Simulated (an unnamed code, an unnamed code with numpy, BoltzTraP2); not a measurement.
# What limits the mobility in AlN

Aim: how strongly do carriers in AlN couple to the lattice, and what mobility can be expected? The cell was relaxed beforehand at this level; its volume lies 2.3 % under that of the starting entry.

Main program and level: unnamed code; DFT LDA, scalar-relativistic, plane waves, PAW.

Experimental background.

For AlN, wurtzite (literature value), “Electronic structure and chemical bonding anisotropy investigation of wurtzite AlN” (2011, arxiv:1112.6088) quotes earlier work: lattice constant a (a lattice parameter, reported experimental value) 3.111 Å [Literature experimental value cited in the paper's theory part].

For AlN, wurtzite (m-face PVT-grown bulk crystal, 300 K), “Structural, Surface and Optical Studies of m- and c-Face AlN Crystals Grown by Physical Vapor Transport Method” (2023, pmc:10004678) gives, by micro-Raman, 532 nm excitation: Raman mode (E2(low)) about 247.6 cm⁻¹; Raman mode (A1(TO)) about 610.4 cm⁻¹ [m-face sample; 325 nm excitation gives 609.2 cm-1]; Raman mode (E2(high)) about 656.1 cm⁻¹ [stress-sensitive mode; residual stress in the crystal is evaluated from it]; Raman mode (E1(TO)) about 669.1 cm⁻¹.

The database entry behind the starting cell differs from later determinations by our own check (inner coordinate u about 0.002 short), so it need not match the best structure at ambient conditions.

## (1) The structure

The structure is hexagonal, space group P6_3mc (No. 186). Conventional cell: a = 3.089 Å, b = 3.089 Å, c = 4.943 Å, α = 90.00°, β = 90.00°, γ = 120.00°. Nearest to Al lie 4 N at 1.88 to 1.89 Å. N has 4 Al at 1.88 to 1.89 Å nearest. Farther neighbours and most contacts between anions are not listed.

Coordinates:

```
Al N
1.0
     3.08876    0.00000    0.00000
    -1.54438    2.67494    0.00000
     0.00000    0.00000    4.94331
Al N
2 2
Direct
  0.33333 0.66667 0.99901
  0.66667 0.33333 0.49901
  0.33333 0.66667 0.38099
  0.66667 0.33333 0.88099
```

## (2) Tighter thresholds

The runs that follow take small differences, which need a base closer to rest than an ordinary relaxation gives.

Contents of input.yaml:

```yaml
crystal:
  lattice:
    - [3.08875658, 0.0, 0.0]
    - [-1.54437829, 2.6749416644, 0.0]
    - [0.0, 0.0, 4.9433142928]
  atoms:
    - { symbol: Al, position: [0.3333333333, 0.6666666667, -0.0009915985] }
    - { symbol: Al, position: [0.6666666667, 0.3333333333, 0.4990084015] }
    - { symbol: "N", position: [0.3333333333, 0.6666666667, 0.3809915985] }
    - { symbol: "N", position: [0.6666666667, 0.3333333333, 0.8809915985] }
kpoints:
  mp_grid: { grid: [9, 9, 6] }
hamiltonian:
  xc: lda
scf:
  occupations: { method: fixed }
output:
  forces: true
  stress: true
  eigenvalues: true
relax:
  adjacent_minimum: "off"
  f_tol: 0.001
  max_steps: 60
  cell: { stress_tol: 0.01 }
```

Launch:

```console
dft run input.yaml --threads 2 --pin off --max-ram 5120MiB --backend cpu --events-out ev --progress --plain --runs-dir out
```

Numbers of over 12 decimals in the logs are rounded to 6 here.

Output:

```text
Engine: dft, aarch64-unknown-linux-gnu
Pseudopotentials: kind: paw
Pseudopotential: Al, paw, valence charge 3, recommended cutoff 420 eV (normal), Al.paw
Pseudopotential: N, paw, valence charge 5, recommended cutoff 420 eV (normal), N.paw
Functional definition: SPW92
  exchange = slater_x
  correlation = pw_c
Crystal: 4 atoms, lattice volume = 40.843 Å³
Basis set: ecut = 420 eV, 785 PW (Γ)
[...]
cell:  # Å, volume = 40.8429 Å³
    - [3.088757, 0.0, 0.0]
    - [-1.544378, 2.674942, 0.0]
    - [0.0, 0.0, 4.9433142928]
  atoms:
    - { symbol: Al, position: [0.333333, 0.666667, -0.000991599] }
    - { symbol: Al, position: [0.666667, 0.333333, 0.499008] }
    - { symbol: N, position: [0.333333, 0.666667, 0.380992] }
    - { symbol: N, position: [0.666667, 0.333333, 0.880992] }
[key lines of the parts left out:]
SCF converged after 4 iterations
Free energy (F): -1779.714169 eV
Fermi energy:    7.101841 eV
P = ⅓ Tr σ = -0.0053 GPa (-0.053 kbar)
```

It took 2.6 s on 2 threads of Arm Neoverse V2, shared host; peak memory 0.3 GiB; 5 s of CPU time.

Little changed from the start: no atom moved by 0.005 Å and no cell edge by 0.1 %.

Numbers from this step:

- free energy: -1779.7142 eV
- pressure: -0.005271 GPa
- energy per atom: -444.9285 eV
- volume per atom: 10.21 Å³
- VBM k: 0, 0, 0
- CBM k: 0, 0, 0
- gap on the ground-state mesh: 4.416 eV
- direct gap on the ground-state mesh: 4.416 eV

## (3) Effective masses

Central differences along 13 directions give the curvature at each extremum. Two step lengths are used, which the caption names.

input.yaml, the sections that differ from step 2:

```yaml
scf:
  occupations: { method: gaussian, width: 0.01 }
  n_extra_bands: 10
output:
  eigenvalues: true
  eigenstates:
    kpoints:
      - [0.0, 0.0, 0.0]
      - [0.003932727, -0.001966364, 0.0]
      - [0.0, 0.003405842, 0.0]
      - [0.0, 0.0, 0.006294023]
      - [0.002780858, 0.001017865, 0.0]
      - [0.002780858, -0.003798723, 0.0]
      - [0.002780858, -0.001390429, 0.004450547]
      - [0.002780858, -0.001390429, -0.004450547]
      [... 204 more points cut here ...]
checkpoint:
  read: start.run
  write: ck
  compress: false
  write_wavefunctions: false
  write_every: 100000
# crystal, kpoints, hamiltonian: as in step 2
# relax: removed
```

Output:

```text
[...]
Crystal: 4 atoms, lattice volume = 40.843 Å³
Basis set: ecut = 420 eV, 785 PW (Γ)
Bands: 18, of which v1, the nominal top of the filled ones, is band 8 counted from 1 (7 counted from 0)
Symmetry: 12 space group operations
[...]
k-points: 48 of 486 (time reversal used)
[...]
--- Band table (eV; the first three rows and the last of 48) ---
  k-point 0: bands = [... 4 lower, 6.2152, 6.8738, 6.8738, 7.1018, 11.5183, 13.8382, 17.7582, 18.2127, ... 6 higher]
  k-point 1: bands = [... 4 lower, 6.2569, 6.5043, 6.8270, 6.8270, 11.9953, 13.9125, 17.5789, 18.1808, ... 6 higher]
  k-point 2: bands = [... 4 lower, 6.3718, 6.3718, 6.7013, 6.7013, 12.9247, 13.9978, 17.2848, 18.2327, ... 6 higher]
  k-point 47: bands = [... 4 lower, 3.1179, 3.1179, 6.2950, 6.2950, 14.4627, 14.4627, 14.9356, 14.9356, ... 6 higher]
[key lines of the parts left out:]
SCF converged after 6 iterations
Free energy (F): -1779.714169 eV
Fermi energy:    9.310080 eV
```

The job ended after 6.2 s (2 threads; peak memory 0.3 GiB; 12 s of CPU time).

Numbers from this step:

```yaml
gap: 4.417 eV
least_direct_gap_at_the_extrema: 4.417 eV
```

Principal masses from central differences at 0.008 and 0.03 1/Å; none where several bands meet, where no mass tensor could be fitted or where the gap at the point is too small for a parabola. Band extrema:

| band | point | k1 | k2 | k3 | valleys in the zone | degeneracy | E - E_VBM (eV) | direct gap there (eV) | m1 (m_e) | m2 (m_e) | m3 (m_e) | DOS mass of one valley (m_e) | conductivity mass (m_e) | non-parabolicity (1/eV) |
| --- | --- | --- | --- | --- | --- | --- | --- | --- | --- | --- | --- | --- | --- | --- |
| conduction | Γ | 0 | 0 | 0 | 1 | 1 | 4.417 | 4.417 | 0.309 | 0.32 | 0.32 | 0.316 | 0.316 | - |
| conduction | (0,-0.5,0.33) | 0 | -0.5 | 0.3336 | 6 | 1 | 4.916 | 6.021 | 0.405 | 0.451 | 0.816 | 0.53 | 0.507 | - |
| conduction | K | 0.3333 | 0.3333 | 0 | 2 | 1 | 4.924 | 7.366 | 0.388 | 0.63 | 0.63 | 0.536 | 0.522 | - |
| valence | Γ | 0 | 0 | 0 | 1 | 1 | 0 | 4.417 | 0.255 | 4.59 | 4.59 | 1.75 | 0.687 | - |

The refined gap is 4.417 eV, within a few meV of the value on the ground-state mesh.

## (4) Deformation potentials

Levels of different cells share no zero. Differences between bands need none; single edges are taken against the potential at the nuclei.

This step: DFT LDA, scalar-relativistic, plane waves, PAW (unnamed code with numpy post-processing).

This step gave:

| Item | Value |
| --- | --- |
| modulus for uniform scaling (Voigt) | 210.8 GPa |
| conduction volume potential | -6.013 eV, from the electrostatic potential at the nuclei |
| valence volume potential | 2.854 eV, from the electrostatic potential at the nuclei |
| longitudinal constants | 395.7, 395.7, 369.3 GPa, along x, y and z of the run's Cartesian frame, ions relaxed |
| effective acoustic potentials | 6.35, 5.07 eV, electrons and holes, as the scattering model takes them: the volume part, with a shear part where a uniaxial potential or b and d were obtained; below cubic symmetry the r.m.s. over the strain directions that were run, each counted once |
| bulk modulus | 209.9 GPa |
| volume deformation potential of the gap | -8.868 eV, dE_gap/dlnV |
| pressure coefficient of the gap | 40.4 meV/GPa |

Central differences at +-0.005; hydro per unit volume strain; mean over a degenerate set; potential at the nuclei: smooth potential under a Gaussian of 0.2 Å, mean over atoms; neither reference gives absolute potentials. Deformation, by row:

| strain | band | point | kx (Å⁻¹) | ky (Å⁻¹) | kz (Å⁻¹) | dE/d(strain), from the electrostatic potential at the nuclei (eV) | the same from the deepest semicore band (eV) | lowest branch less the mean (eV) | highest branch less the mean (eV) |
| --- | --- | --- | --- | --- | --- | --- | --- | --- | --- |
| hydro | conduction | Γ | 0 | 0 | 0 | -6.013 | - | - | - |
| hydro | conduction | (0,-0.5,0.33) | -1.017 | 0.587 | -0.424 | 0 | - | - | - |
| hydro | conduction | K | -1.356 | 0 | 0 | 2.533 | - | - | - |
| hydro | valence | Γ | 0 | 0 | 0 | 2.854 | - | - | - |
| xx | conduction | Γ | 0 | 0 | 0 | -5.459 | - | - | - |
| xx | conduction | (0,-0.5,0.33) | -1.017 | 0.587 | -0.424 | 3.322 | - | - | - |
| xx | conduction | (0,-0.5,0.33) | 0 | -1.174 | -0.424 | 0.522 | - | - | - |
| xx | conduction | K | -1.356 | 0 | 0 | 5.647 | - | - | - |
| xx | valence | Γ | 0 | 0 | 0 | 6.128 | - | - | - |
| zz | conduction | Γ | 0 | 0 | 0 | -7.122 | - | - | - |
| zz | conduction | (0,-0.5,0.33) | -1.017 | 0.587 | -0.424 | -4.778 | - | - | - |
| zz | conduction | K | -1.356 | 0 | 0 | -3.71 | - | - | - |
| zz | valence | Γ | 0 | 0 | 0 | -3.714 | - | - | - |

One per cent more volume, by uniform scaling, moves the gap of 4.42 eV by -89 meV.

## (5) Zone-centre phonons and dielectric response

Polar scattering is set by the two dielectric constants and the longitudinal optical modes, which linear response at the zone centre gives.

This step: DFT LDA, scalar-relativistic, plane waves, PAW (unnamed code).

input.yaml, the sections that differ from step 3:

```yaml
scf:
  occupations: { method: fixed }
output:
  eigenvalues: true
phonons:
  method: dfpt
  dielectric: true
  rigid_motions: translations
# crystal, kpoints, hamiltonian: as in step 3
# checkpoint: removed
```

Output:

```text
[...]
Crystal: 4 atoms, lattice volume = 40.843 Å³
Basis set: ecut = 420 eV, 785 PW (Γ), exchange–correlation on 48×48×72 points (8 copies of the dense FFT grid, shifted against one another)
Bands: 12, of which v1, the nominal top of the filled ones, is band 8 counted from 1 (7 counted from 0)
Symmetry: 12 space group operations
k-points: 140 of 486 (irreducible under 2 space group operations, time reversal used)
[...]
optical modes at Γ + LO–TO along q̂ = [1.0000, 0.0000, 0.0000]:
      ω (cm⁻¹)  modes    IR ((D/Å)²/amu)
[...]
optical modes at Γ + LO–TO along q̂ = [0.0000, 1.0000, 0.0000]:
      ω (cm⁻¹)  modes    IR ((D/Å)²/amu)
[...]
optical modes at Γ + LO–TO along q̂ = [0.0000, 0.0000, 1.0000]:
      ω (cm⁻¹)  modes    IR ((D/Å)²/amu)
[...]
666.43      2             0.0000
        677.97      2            63.8773
        729.24      1             0.0000
        890.45      1            36.1279
[key lines of the parts left out:]
SCF converged after 7 iterations
Free energy (F): -1779.714171 eV
Fermi energy:    7.101841 eV
```

The job ended after 45 s (2 threads; peak memory 0.54 GiB; 88 s of CPU time).

Numbers from this step:

```
point group : 6mm
```

ε∞:

```
4.40 0.00 0.00
0.00 4.40 0.00
0.00 0.00 4.62
```

ε₀ (ions relaxed, fixed cell):

```
8.03 0.00 0.00
0.00 8.03 0.00
0.00 0.00 9.53
```

Born charge (rows field, columns displacement) (e), principal values of the symmetric part by kind of site:

| atom | atoms with these values | low | middle | high | mean |
| --- | --- | --- | --- | --- | --- |
| Al1 | 2 | 2.53 | 2.53 | 2.69 | 2.58 |
| N3 | 2 | -2.69 | -2.53 | -2.53 | -2.58 |

In full for Al1:

```
2.53 0.00 0.00
0.00 2.53 0.00
0.00 0.00 2.69
```

Transverse modes. Infrared lines, with heights relative to the strongest:

| position (cm⁻¹) | label | IR intensity ((D/A)^2/amu), degenerate modes summed, relative |
| --- | --- | --- |
| 240 | E2 | 0.0 |
| 553 | B1 | 0.0 |
| 620 | A1 | 57 |
| 666 | E2 | 0.0 |
| 678 | E1 | 100 |
| 729 | B1 | 0.0 |

No LO-TO term; unit eigenvectors of the mass-weighted matrix. Modes at Γ, with each element's share of the kinetic energy:

| mode | frequency (cm⁻¹) | symmetry | Al % | N % |
| --- | --- | --- | --- | --- |
| 1 | 0.0 | - | 66 | 34 |
| 2 | 0.0 | - | 66 | 34 |
| 3 | 0.0 | - | 66 | 34 |
| 4 | 239.5 | E2 | 71 | 29 |
| 5 | 239.5 | E2 | 71 | 29 |
| 6 | 553.3 | B1 | 100 | 0 |
| 7 | 620.1 | A1 | 34 | 66 |
| 8 | 666.4 | E2 | 29 | 71 |
| 9 | 666.4 | E2 | 29 | 71 |
| 10 | 678.0 | E1 | 34 | 66 |
| 11 | 678.0 | E1 | 34 | 66 |
| 12 | 729.2 | B1 | 0 | 100 |

Displacements in mode 4 (239.5 cm⁻¹), the largest set to 1:
```
Al1 -1.00  0.00  0.00
Al2  1.00  0.00  0.00
N3   0.89  0.00  0.00
N4  -0.89  0.00  0.00
```

Displacements in mode 12 (729.2 cm⁻¹), the largest set to 1:
```
Al1  0.00  0.00  0.00
Al2  0.00  0.00  0.00
N3   0.00  0.00  1.00
N4   0.00  0.00 -1.00
```

The ions raise the dielectric constant from 4.47 to 8.53, as means over the axes. At Γ itself the modes leave out the LO-TO term; with it the longitudinal polar modes lie above their transverse partners.

## (6) Polaron and mobility models

The masses and dielectric data now enter closed formulas: Feynman's polaron for polar coupling, and, with the potentials and the stiffness, relaxation times for acoustic, polar and impurity scattering.

This step: DFT LDA, scalar-relativistic, plane waves, PAW (unnamed code with numpy post-processing).

This step gave:

```yaml
electron_hydrogenic_level: 59.2 meV, effective-mass donor or acceptor, conductivity mass and static constant
electron_bohr_radius: 14.3 Å
froehlich_estimate_of_the_gap_shift: -248 meV, zero-point, weak-coupling estimate
```

Parabolic valleys; elastic rates added, polar scattering with in-scattering (Rode's ladder). Electrons at 300 K, model:

| n = N_ionised (cm^-3) | mobility (cm²/Vs) | \|S\| (uV/K) | conductivity (S/cm) | power factor (uW/cm K²) |
| --- | --- | --- | --- | --- |
| 1.00e15 | 1700 | 913 | 0.273 | 0.227 |
| 1.00e16 | 1530 | 721 | 2.45 | 1.27 |
| 1.00e17 | 1020 | 538 | 16.4 | 4.76 |
| 1.00e18 | 444 | 352 | 71.1 | 8.82 |
| 1.00e19 | 188 | 156 | 302 | 7.31 |
| 1.00e20 | 107 | 46 | 1710 | 3.68 |

Parabolic valleys; elastic rates added, polar scattering with in-scattering (Rode's ladder). Holes at 300 K, model:

| n = N_ionised (cm^-3) | mobility (cm²/Vs) | \|S\| (uV/K) | conductivity (S/cm) | power factor (uW/cm K²) |
| --- | --- | --- | --- | --- |
| 1.00e15 | 230 | 1125 | 0.0368 | 0.0466 |
| 1.00e16 | 224 | 928 | 0.359 | 0.309 |
| 1.00e17 | 197 | 738 | 3.16 | 1.72 |
| 1.00e18 | 130 | 558 | 20.8 | 6.46 |
| 1.00e19 | 61.1 | 371 | 98 | 13.5 |
| 1.00e20 | 33.5 | 170 | 537 | 15.5 |

Isotropic Froehlich model, one effective LO mode; binding, v, w, mass and radius near 0 K, while the mobility takes v and w at 300 K. Polarons, by row:

| carrier | Froehlich alpha | alpha hw (meV) | Feynman binding energy (meV) | v | w | model mass v²/w² (band masses) | radius (Å) | Hellwarth mobility at 300 K (cm²/Vs) |
| --- | --- | --- | --- | --- | --- | --- | --- | --- |
| electron | 0.658 | 74 | 75 | 3.02 | 2.86 | 1.11 | 32.6 | 495 |
| hole | 1.55 | 174 | 179 | 3.13 | 2.74 | 1.31 | 8.87 | 79.4 |

300 K, model. Mobility against carriers; values in cm²/Vs:

| carriers (cm^-3) | electron, mobility | hole, mobility |
| --- | --- | --- |
| 1.0e15 | 1700 | 230 |
| 1.0e16 | 1530 | 224 |
| 1.0e17 | 1020 | 197 |
| 1.0e18 | 444 | 130 |
| 1.0e19 | 188 | 61.1 |
| 1.0e20 | 107 | 33.5 |

Models at n = N_ionised = 1e16 cm^-3; no intervalley or optical deformation scattering. The electron mobility by temperature; values in cm²/Vs:

| temperature (K) | Hellwarth polaron | acoustic | polar optical | impurity | total |
| --- | --- | --- | --- | --- | --- |
| 100 | 1.1e6 | 54200 | 1.3e7 | 8600 | 6330 |
| 150 | 20900 | 29500 | 1.7e5 | 13500 | 6800 |
| 200 | 3080 | 19200 | 19900 | 18900 | 5020 |
| 300 | 495 | 10400 | 2160 | 30800 | 1530 |
| 400 | 208 | 6780 | 663 | 43900 | 568 |
| 500 | 126 | 4850 | 312 | 58000 | 284 |
| 700 | 72 | 2930 | 127 | 88800 | 120 |

Models at n = N_ionised = 1e16 cm^-3; no intervalley or optical deformation scattering. The hole mobility by temperature; values in cm²/Vs:

| temperature (K) | Hellwarth polaron | acoustic | polar optical | impurity | total |
| --- | --- | --- | --- | --- | --- |
| 100 | 1.8e5 | 3000 | 2.5e6 | 6890 | 1550 |
| 150 | 3380 | 1640 | 33600 | 11300 | 1100 |
| 200 | 496 | 1060 | 3880 | 16100 | 687 |
| 300 | 79.4 | 578 | 423 | 26900 | 224 |
| 400 | 33.3 | 376 | 129 | 38900 | 91.3 |
| 500 | 20.2 | 269 | 60.9 | 51900 | 47.9 |
| 700 | 11.6 | 162 | 24.8 | 80500 | 21.1 |

Formulas: α = (e²/4πε₀ħ)(1/ε∞ − 1/ε₀)√(m/2ħω) with the density-of-states mass of one valley; Feynman's variational v and w at temperature (Ōsaka), with Hellwarth's mobility on the conductivity mass; acoustic rate ∝ D² kT g(E)/C; Brooks–Herring impurities; elastic rates added at each energy, and the polar term solved with its in-scattering on Rode's ladder of energies E ± ħω; hydrogenic level 13.6 eV · m/ε₀² on the conductivity mass. The relaxation-time rows were computed again from the same inputs, since a first pass had left out the in-scattering and read low.

The models took:

| Property | Result |
| --- | --- |
| masses from | DFT LDA, scalar-relativistic, plane waves, PAW  |
| coupling from | DFT LDA, scalar-relativistic, plane waves, PAW  |
| ε∞ | 4.471  |
| ε static | 8.526  |
| LO energy | 112.5 meV, effective (Hellwarth-Biaggio B) |
| longitudinal modulus | 386.9 GPa |
| potential reference | electrostatic potential at the nuclei  |
| electron DOS mass | 0.316 m_e, one valley and band |
| electron conductivity mass | 0.316 m_e |
| electron valleys or bands | 1  |
| electron deformation potential | 6.35 eV (0.5 at least) |
| hole DOS mass | 1.75 m_e, one valley and band |
| hole conductivity mass | 0.687 m_e |
| hole valleys or bands | 1  |
| hole deformation potential | 5.07 eV (0.5 at least) |

## (7) Results

| Property | Result |
| --- | --- |
| electron polaron | α = 0.658, binding 75 meV, Hellwarth mobility (polar modes) 495 cm²/Vs at 300 K |
| hole polaron | α = 1.55, binding 179 meV, Hellwarth mobility (polar modes) 79.4 cm²/Vs at 300 K |
| electron mobility, model, 300 K, 1e17 cm⁻³ | 1020 cm²/Vs |
| hole mobility, model, 300 K, 1e17 cm⁻³ | 197 cm²/Vs |
| electron hydrogenic level | 59.2 meV, effective-mass donor or acceptor, conductivity mass and static constant |
| electron bohr radius | 14.3 Å |
| Fröhlich estimate of the gap shift | -248 meV, zero-point, weak-coupling estimate |

In words: The relaxation-time mobilities include in-scattering, computed again from the inputs after a first pass without it. The electron couples weakly to the polar modes (α under 1), and a band picture holds. The hole couples with intermediate strength, and forms a large polaron of raised mass. The continuum model cannot tell whether a carrier traps itself on a few atoms, as holes do in many halides and oxides. Two models stand side by side: the polaron model dresses the carrier and counts polar modes alone, while the relaxation-time model keeps the bare mass and adds acoustic and impurity scattering, so their mobilities need not agree. Hellwarth's formula also reads low where kT is well under the phonon energy, by about 3kT/2ħω. For electrons at 300 K and 1e16 cm⁻³ the polar optical scattering limits the model's mobility. For holes at 300 K and 1e16 cm⁻³ the polar optical scattering limits the model's mobility. The masses differ strongly by direction, which one averaged mobility hides. These are closed-form models on parabolic, isotropic bands, good for trends. They leave out intervalley, optical deformation and piezoelectric scattering, so where polar coupling is weak the mobilities can be several times too high, for holes up to ten times. Semilocal functionals usually give gaps that are too small, and light masses that are too light along with them. Heavy hole masses rest on level differences of a few meV, which the changing plane-wave count disturbs at this cutoff; they can be off by a quarter. Below cubic symmetry pressure strains the axes unequally, so the pressure coefficient is built from the potentials along the axes and differs from −a/B.

Computed beside measured:

| quantity | measured | LDA |
| --- | --- | --- |
| lattice constant a (Å) | 3.111 | 3.089 (-0.7 %) |
| Raman mode, E2(low) (cm⁻¹) | 247.6 | 240 (-3.3 %) |
| Raman mode, A1(TO) (cm⁻¹) | 610.4 | 620 (+1.6 %) |
| Raman mode, E2(high) (cm⁻¹) | 656.1 | 666 (+1.6 %) |
| Raman mode, E1(TO) (cm⁻¹) | 669.1 | 678 (+1.3 %) |

Measured values from arxiv:1112.6088 (2011) and pmc:10004678 (2023).

**Verdict.** Measured modes were matched to the nearest mode of that symmetry; at LDA, 4 of them have a partner, and the computed frequencies miss them by 1.9 % on average (mean signed +0.3 %), which is good agreement. The lattice constant a is off by -0.7 %: fair agreement. The grades are ours: good and fair within 0.7 and 1.5 % for the lattice constant a and 3 and 7 % for the Raman mode. For lattice constants and Raman mode the calculation has a static lattice, without zero-point motion or thermal expansion (measured at up to 300 K).

[Launcher and loader lines and one remark on files are left out of these logs.]

[Logs are printed without paths, hosts, clocks, repeated set-up lines and the standing remarks that a program may print on its own settings, such as how far it seeks lower states.]

[Hosts, paths, dates, database ids (printed as entryN), source tags and the programs' standing remarks are cut or masked in the printed files.]
